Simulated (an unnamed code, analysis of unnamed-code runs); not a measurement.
# monolayer BiS2 with V_S-F_S, part 3 of 3

We look for the structure, spin, formation energy and gap states of neutral V_S-F_S in monolayer BiS2. Model: a cell of 36 host atoms with 2 S taken out and 1 F put in.

unnamed code; plane-wave PAW DFT, PBE; supercells relaxed in a periodic cell with vacuum, the primitive cell and the final single points with the Coulomb interaction cut along the normal.

So far. Step 4 (Band edges against the vacuum level): The band edges were searched for over the zone, on the density of this mesh. The valence top lies 5.71 eV and the conduction bottom 4.23 eV below the vacuum level: a gap of 1.47 eV. Step 5 (Relaxing the neutral defect): With the common shift of the atoms taken out, the largest displacement is 0.69 Å, and the sheet with its defect is 0.10 Å thicker than the perfect one.

## 6. Energies and states on the vacuum scale

Level of this step: plane-wave PAW DFT, PBE, Coulomb cut-off along the normal; single point of a defect in a monolayer on the structure relaxed with PBE (unnamed code).

Single points with the cut-off give energies without the images along the normal, and levels against the vacuum; the images in the plane remain.

The cell differs from the one that the last finished run ended in (c 17.000 → 33.000 Å).

q0_M1.point.pbe/input.yaml reads:

```yaml
crystal:
  lattice:
    - [15.70912329, -0.23361147, 0.0]
    - [-3.04104643, 11.93451618, 0.0]
    - [0.0, 0.0, 33.0]
  atoms:
    - { symbol: Bi, position: [0.49165965, 0.33348546, 0.48572055] }
    - { symbol: Bi, position: [0.19860529, 0.23786579, 0.51330956] }
[... 4 atom lines left out ...]
    - { symbol: Bi, position: [0.49147699, 0.6613891, 0.4864557] }
    - { symbol: Bi, position: [0.19859206, 0.56132572, 0.51340122] }
[... 1 atom line left out ...]
    - { symbol: F, position: [0.27363294, 0.42378834, 0.49161114] }
[... 17 atom lines left out ...]
    - { symbol: S, position: [0.59709127, 0.53325025, 0.45298873] }
[... 6 atom lines left out ...]
    - { symbol: S, position: [0.89158725, 0.7982154, 0.52411754] }
  periodic: [true, true, false]
basis:
  ecutwfc: 420
  xc_grid: 2
hamiltonian:
  xc: pbe
kpoints:
  mp_grid: { grid: [2, 1, 1] }
magnetization:
  spin_polarized: true
  initial_magnetization: 1
  spin_locking: { lock_magnetization: hard }
scf:
  occupations: { method: fixed }
  max_iter: 60
output:
  forces: true
  eigenvalues: true
  eigenstates: { localisation: true }
  populations: true
  band_densities: [{ bands: [v1, v1] }, { bands: [c1, c1] }]
  write_density: true
  write_potential: true
  volumetric_format: npy
checkpoint:
  write: "../q0_M1.point.pbe.run"
  compress: false
  write_wavefunctions: false
  write_every: 100000
```

Started as:

```console
dft run input.yaml --threads 4 --pin off --max-ram 10362MiB --backend cpu --events-out ev --progress --plain --runs-dir out
```

Numbers of over 12 decimals in the logs are rounded to 6 here.

What it wrote:

```text
[...]
Crystal: 35 atoms, lattice volume = 6163.422 Å³
Basis set: ecut = 420 eV, 120499 PW (Γ), exchange–correlation on 216×180×450 points (8 copies of the dense FFT grid, shifted against one another)
Bands: 195, of which v1, the nominal top of the filled ones, is band 160 counted from 1 (159 counted from 0)
Symmetry: 1 space group operations
[...]
k-points: 2
[...]
Starting moments: Σ|m| = 1 μB on 35 of 35 sites
[...]
SCF iter   1: F=—  HF=-169429.712889 eV  |F-HF|=—  |Δ(HF+E_count)|=         —  Δρ=9.13e-3 (↑8.78e-3 ↓9.13e-3)  dr2=3.71e1  dr2_m=1.40e-2  M=1.000 μB ∫|m|=1.007 μB  β_m=0.30  ethr=3.10e-3  ⟨swp⟩=7.0  Hψ=3362  notcnv=0  defer=122
[...]
SCF iter  17: F=-169419.673150 eV  HF=-169419.673150 eV  |F-HF|=2.91e-10  |Δ(HF+E_count)|=   1.05e-9  Δρ=6.63e-8 (↑5.83e-8 ↓6.63e-8)  dr2=6.04e-10  dr2_m=1.56e-10  M=1.000 μB ∫|m|=1.120 μB  ethr=1.45e-12  ⟨swp⟩=8.8  Hψ=4662  notcnv=0
SCF 1 converged in 17 iterations: F = -169419.673150 eV  dr2 = 6.04e-10
[...]
WARN: The output density's exchange-correlation potential varies sharply where the density is thin. Do not read a vacuum level from v_tot or v_xc, or from such a field of the output density. [...]
SCF converged after 17 iterations
[...]
the last check of whether an eigenvalue changes by more than its tolerance under the output density was not made (no_room)
Magnetization: 1.0000 μB (160.0000 up, 159.0000 down)
Absolute magnetization: 1.1252 μB (∫|ρ↑−ρ↓|, with the PAW one-centre terms)
[...]
Per-site moments (μB) at R_I (Å): [(0.055634, 1.051520), (0.00550439, 0.987831), (0.00834413, 1.061089), [... 32 left out ...]
Free energy (F): -169419.673150 eV
[...]
Internal energy: -169419.673150 eV  (E = F + TS)
E sigma→0 (E₀):  -169419.673150 eV
Fermi energy:    -4.457858 (↑ -4.457858, ↓ -5.797278) eV
[...]
--- Forces (eV/Å), atoms counted from 1 ---
  atom   1  Bi     0.00759155     0.00241211     0.00171099
  atom   2  Bi     0.00091766    -0.00988636    -0.00493424
  [... 1 atom left out ...]
  atom   4  S      0.00537070    -0.00977602    -0.00332911
  [... 1 atom left out ...]
  atom   6  S     -0.00355676     0.00007363     0.00381965
  atom   7  Bi     0.01699546    -0.00312385     0.00008768
  atom   8  Bi     0.00518170     0.00016221     0.00494291
  atom   9  S     -0.00027694     0.00118862    -0.01053792
  atom  10  F     -0.01255810     0.01471439    -0.00163569
  [... 4 atoms left out ...]
  atom  15  S     -0.00076511     0.01274798     0.00044371
  [... 12 atoms left out ...]
  atom  28  S     -0.00568739     0.00557104    -0.00471835
  [... 7 atoms left out ...]
  max |Σ_I F_I| component: 2.56e-6 eV/Å
--- Band table (eV) ---
[...]
[... further k-points left out ...]
  ° read free of the cell's end (the report's vacuum.weakly_bound_levels)
--- Löwdin populations: 35 sites ---
  site symbol       q [e]    m [muB]
     0     Bi     14.2698     0.2278
     1     Bi     14.0338     0.0287
  [... 1 atom left out ...]
     3      S      6.2479     0.0023
  [... 1 atom left out ...]
     5      S      6.2429     0.0019
     6     Bi     14.2661     0.2158
     7     Bi     14.0375     0.0284
     8      S      6.4458     0.0057
     9      F      7.5896     0.0036
  [... 4 atoms left out ...]
    14      S      6.2461     0.0024
  [... 12 atoms left out ...]
    27      S      6.4259    -0.0050
  [... 7 atoms left out ...]
  spilling = 0.005692 (of n_electrons = 319.000000)
--- Band densities, each state counted as filled ---
  window                                       electrons  max residual (eV)  cut levels
  bands: [v1, v1]                    1.000000 + 1.000000             2.7e-4           0
  bands: [c1, c1]                    1.000000 + 1.000000             3.7e-4           0
```

Run time: 6.4 min. Hardware: 4 threads of Arm Neoverse V1, shared host; peak memory 8.9 GiB.

With the cut-off the largest force on the relaxed structure is 0.027 eV/Å, so the structure stays at rest.

From eigenstates.tsv, first k-point; energies on the run's zero. The participation number counts the atoms that a state is spread over, of 35; bands count from 0.

| spin | band | energy (eV) | occupation | participation | largest share on | share |
| --- | --- | --- | --- | --- | --- | --- |
| down | 153 | -6.118 | 1.00 | 10.6 | S17 | 0.18 |
| down | 154 | -6.111 | 1.00 | 15.8 | S4 | 0.11 |
| down | 155 | -6.072 | 1.00 | 18.1 | S15 | 0.08 |
| down | 156 | -5.969 | 1.00 | 12.6 | S4 | 0.15 |
| down | 157 | -5.944 | 1.00 | 13.6 | S15 | 0.14 |
| down | 158 | -5.797 | 1.00 | 15.4 | S29 | 0.11 |
| down | 159 | -4.332 | 0.00 | 21.8 | Bi1 | 0.11 |
| down | 160 | -4.104 | 0.00 | 26.3 | Bi1 | 0.06 |
| down | 161 | -3.695 | 0.00 | 21.5 | Bi1 | 0.10 |
| down | 162 | -3.536 | 0.00 | 25.0 | Bi1 | 0.07 |
| down | 163 | -3.476 | 0.00 | 28.4 | Bi13 | 0.07 |
| up | 154 | -6.117 | 1.00 | 15.8 | S4 | 0.11 |
| up | 155 | -6.080 | 1.00 | 18.1 | S15 | 0.09 |
| up | 156 | -5.975 | 1.00 | 12.3 | S4 | 0.16 |
| up | 157 | -5.953 | 1.00 | 13.4 | S15 | 0.14 |
| up | 158 | -5.801 | 1.00 | 15.3 | S29 | 0.11 |
| up | 159 | -4.500 | 1.00 | 15.2 | Bi1 | 0.15 |
| up | 160 | -4.147 | 0.00 | 26.4 | Bi13 | 0.06 |
| up | 161 | -3.788 | 0.00 | 24.6 | Bi1 | 0.08 |
| up | 162 | -3.576 | 0.00 | 23.8 | Bi1 | 0.09 |
| up | 163 | -3.526 | 0.00 | 29.2 | Bi13 | 0.06 |
| up | 164 | -3.435 | 0.00 | 26.0 | Bi19 | 0.08 |

Under PBE at the first k-point of a 2×1×1 Γ-centred mesh, the highest filled state is spin up, spread over 15 of 35 atoms, and the lowest empty one, 0.17 eV above it, is spin down, spread over 22 of 35 atoms.

Valence electrons by atom (Löwdin), nearest atoms first, with the excess over far atoms of the same element, which can also hold differences between inequivalent host sites (the log counts sites from 0):

```csv
atom,distance from the centre (Å),electrons,excess
F10,1.10,7.590,-
Bi2,3.00,14.034,-0.136
Bi8,3.00,14.037,-0.133
Bi7,3.05,14.266,0.096
Bi1,3.05,14.270,0.100
S28,4.15,6.426,0.097
S9,4.16,6.446,0.117
S6,4.17,6.243,-0.086
```

The largest moments in the atoms' spheres: Bi1 0.06, Bi7 0.05, S22 0.03, S34 0.03, S21 0.02, Bi12 0.02 μB.

Spin density in the ca plane at fractional y = 0.448, through the centre, with atoms of F and S within 0.45 Å of it.

Ten even steps from '0' (-0.08 × 1e-2 e/Å³) to '9' (1.69 × 1e-2 e/Å³), each cell a mean:
```
00000000000000000000000000000000000000000000
00000000000000000000000000000000000000000000
00000000000000000000000000000000000000000000
00000000000000000000000000000000000000000000
00000000000000000000011000000000000000000000
00000000000000000000010000000000000000000000
00000000000000000000000000000000000000000000
00000000000000000000000000000000000000000000
00000000000000000000000000000000000000000000
00000000000000000001100000000000000000000000
00000000000000000011000111000000000000000000
00000000000000000000135543100000000000000000
00000000000000000001479964210000000000000000
00000000000000000012468753210000000000000000
00000000000000000011233322110000000000000000
00000000000000000000000111000000000000000000
00000000000000000000033000000000000000000000
00000000000000000000001000000000000000000000
00000000000000000000000000000000000000000000
00000000000000000000000000000000000000000000
00000000000000000000000000000000000000000000
00000000000000000000000000000000000000000000
00000000000000000000000000000000000000000000
00000000000000000000000000000000000000000000
```
Columns run along c (16.0 Å, from fractional 0.26 to 0.74 of the cell), rows up along a (15.7 Å). Atoms in or near the plane, at fractional coordinates: F at (0.49, 0.27), S at (0.47, 0.80), S at (0.52, 0.89).

Valence density in the ca plane at fractional y = 0.448, through the centre, with atoms of F and S within 0.45 Å of it. It is the smooth field of the valence electrons, not physical close to the nuclei.

Values in e/Å³, 13 rows by 16 columns, each cell a mean:
```
0.0 0.0 0.0 0.0 0.0 0.0 0.0 0.1 0.4 0.3 0.0 0.0 0.0 0.0 0.0 0.0
0.0 0.0 0.0 0.0 0.0 0.0 0.2 0.4 0.9 0.8 0.1 0.0 0.0 0.0 0.0 0.0
0.0 0.0 0.0 0.0 0.0 0.0 0.6 0.9 0.5 0.2 0.0 0.0 0.0 0.0 0.0 0.0
0.0 0.0 0.0 0.0 0.0 0.0 0.1 0.4 0.2 0.1 0.0 0.0 0.0 0.0 0.0 0.0
0.0 0.0 0.0 0.0 0.0 0.0 0.1 0.1 0.2 0.3 0.2 0.0 0.0 0.0 0.0 0.0
0.0 0.0 0.0 0.0 0.0 0.1 0.4 0.3 0.1 0.3 0.2 0.0 0.0 0.0 0.0 0.0
0.0 0.0 0.0 0.0 0.0 0.0 0.1 0.2 0.1 0.0 0.0 0.0 0.0 0.0 0.0 0.0
0.0 0.0 0.0 0.0 0.0 0.0 0.0 0.0 0.0 0.0 0.0 0.0 0.0 0.0 0.0 0.0
0.0 0.0 0.0 0.0 0.0 0.0 0.0 0.4 0.3 0.0 0.0 0.0 0.0 0.0 0.0 0.0
0.0 0.0 0.0 0.0 0.0 0.0 0.0 2.3 1.6 0.0 0.0 0.0 0.0 0.0 0.0 0.0
0.0 0.0 0.0 0.0 0.0 0.0 0.0 0.1 0.2 0.2 0.1 0.0 0.0 0.0 0.0 0.0
0.0 0.0 0.0 0.0 0.0 0.1 0.4 0.2 0.2 0.4 0.2 0.0 0.0 0.0 0.0 0.0
0.0 0.0 0.0 0.0 0.0 0.1 0.3 0.2 0.1 0.1 0.1 0.0 0.0 0.0 0.0 0.0
```
Columns run along c (16.0 Å, from fractional 0.26 to 0.74 of the cell), rows up along a (15.7 Å). Atoms in or near the plane, at fractional coordinates: F at (0.49, 0.27), S at (0.47, 0.80), S at (0.52, 0.89).

Electrostatic potential energy in the ca plane at fractional y = 0.448, through the centre, with atoms of F and S within 0.45 Å of it. With pseudopotentials it is smooth inside the atoms' cores, unlike the true potential.

Values in eV, 13 rows by 16 columns, each cell a mean:
```
  0   0   0   0   0  -1  -2  -4  -6  -5  -1   0   0   0   0   0
  0   0   0   0   0   0  -2  -7 -11 -10  -1   0   0   0   0   0
  0   0   0   0   0   0  -8 -11  -8  -4   0   0   0   0   0   0
  0   0   0   0   0   0  -3  -6  -5  -3  -1   0   0   0   0   0
  0   0   0   0   0   0  -2  -3  -5  -6  -3   0   0   0   0   0
  0   0   0   0   0  -1  -6  -5  -4  -5  -2   0   0   0   0   0
  0   0   0   0   0  -1  -3  -6  -4  -1   0   0   0   0   0   0
  0   0   0   0   0  -1  -1  -2  -1  -1   0   0   0   0   0   0
  0   0   0   0   0   0   0  -1  -1   0  -1   0   0   0   0   0
  0   0   0   0   0   0   0  -7  -6  -1  -1  -1   0   0   0   0
  0   0   0   0   0   0   0  -2  -6  -4  -1   0   0   0   0   0
  0   0   0   0   0  -1  -6  -4  -4  -7  -3   0   0   0   0   0
  0   0   0   0   0  -1  -5  -6  -4  -2   0   0   0   0   0   0
```
Columns run along c (16.0 Å, from fractional 0.26 to 0.74 of the cell; values clipped at the 3rd and 97th percentile), rows up along a (15.7 Å). Atoms in or near the plane, at fractional coordinates: F at (0.49, 0.27), S at (0.47, 0.80), S at (0.52, 0.89).

Formation energy from total energies, with S (S12 rings, Pnnm; not the stable S8 form) and F (F2 molecule) as references:

```csv
total moment (μB),formation energy (eV)
1,-1.61
```

At the limits that the elements set: -2.34 eV (Bi-rich) and -1.61 eV (S-rich); other compounds of these elements are not counted.

## 7. Summary of results

```json
{"valence top of the perfect sheet below vacuum": "5.71 eV", "gap of the perfect sheet (PBE)": "1.47 eV", "largest displacement, common shift taken out": "0.69 Å", "atoms nearest to the centre": "F 1.10, Bi 3.00, Bi 3.00, Bi 3.05, Bi 3.05, S 4.15, S 4.16, S 4.17, S 4.17, S 4.18, S 4.18 Å", "formation energy, elements as references (PBE)": "-1.61 eV", "moment of the lowest state among those obtained": "1 μB", "levels over 0.1 eV inside the gap, on about a quarter of the atoms or fewer": "0", "further levels over 0.1 eV inside the gap, spread wider": "1"}
```

In words: Under PBE the neutral defect costs -1.61 eV against the perfect sheet and the elements' reference phases, so it is downhill from them, with the moment held at 1 μB, the only one obtained. At the first k-point no level inside the gap and clear of its edges is confined to about a quarter of the atoms or fewer. 1 more level lies inside the gap, spread over more atoms. Not obtained: single point, charge 0, LDA at 1 μB (time limit) and single point, charge 0, PBEsol at 1 μB (time limit). Keep in mind: the images lie 12.3 Å apart in the plane; semilocal functionals make the gap too small and spread bound carriers; Kohn–Sham levels are not transition levels, and excitons, strong in sheets, are left out; spin–orbit coupling, which matters for the heavy atoms here, is left out; the binding of the gas molecule that sets a chemical potential is uncorrected; a free-standing sheet, no substrate.

[Logs are printed without paths, hosts, clocks, repeated set-up lines and the standing remarks that a program may print on its own settings, such as how far it seeks lower states.]

[Hosts, paths, dates, database ids (printed as entryN), source tags and the programs' standing remarks are cut or masked in the printed files.]

[Maps of the electrostatic potential energy from the unnamed code leave out the sawtooth potential of an applied field or a dipole correction, so their vacuum need not be flat.]
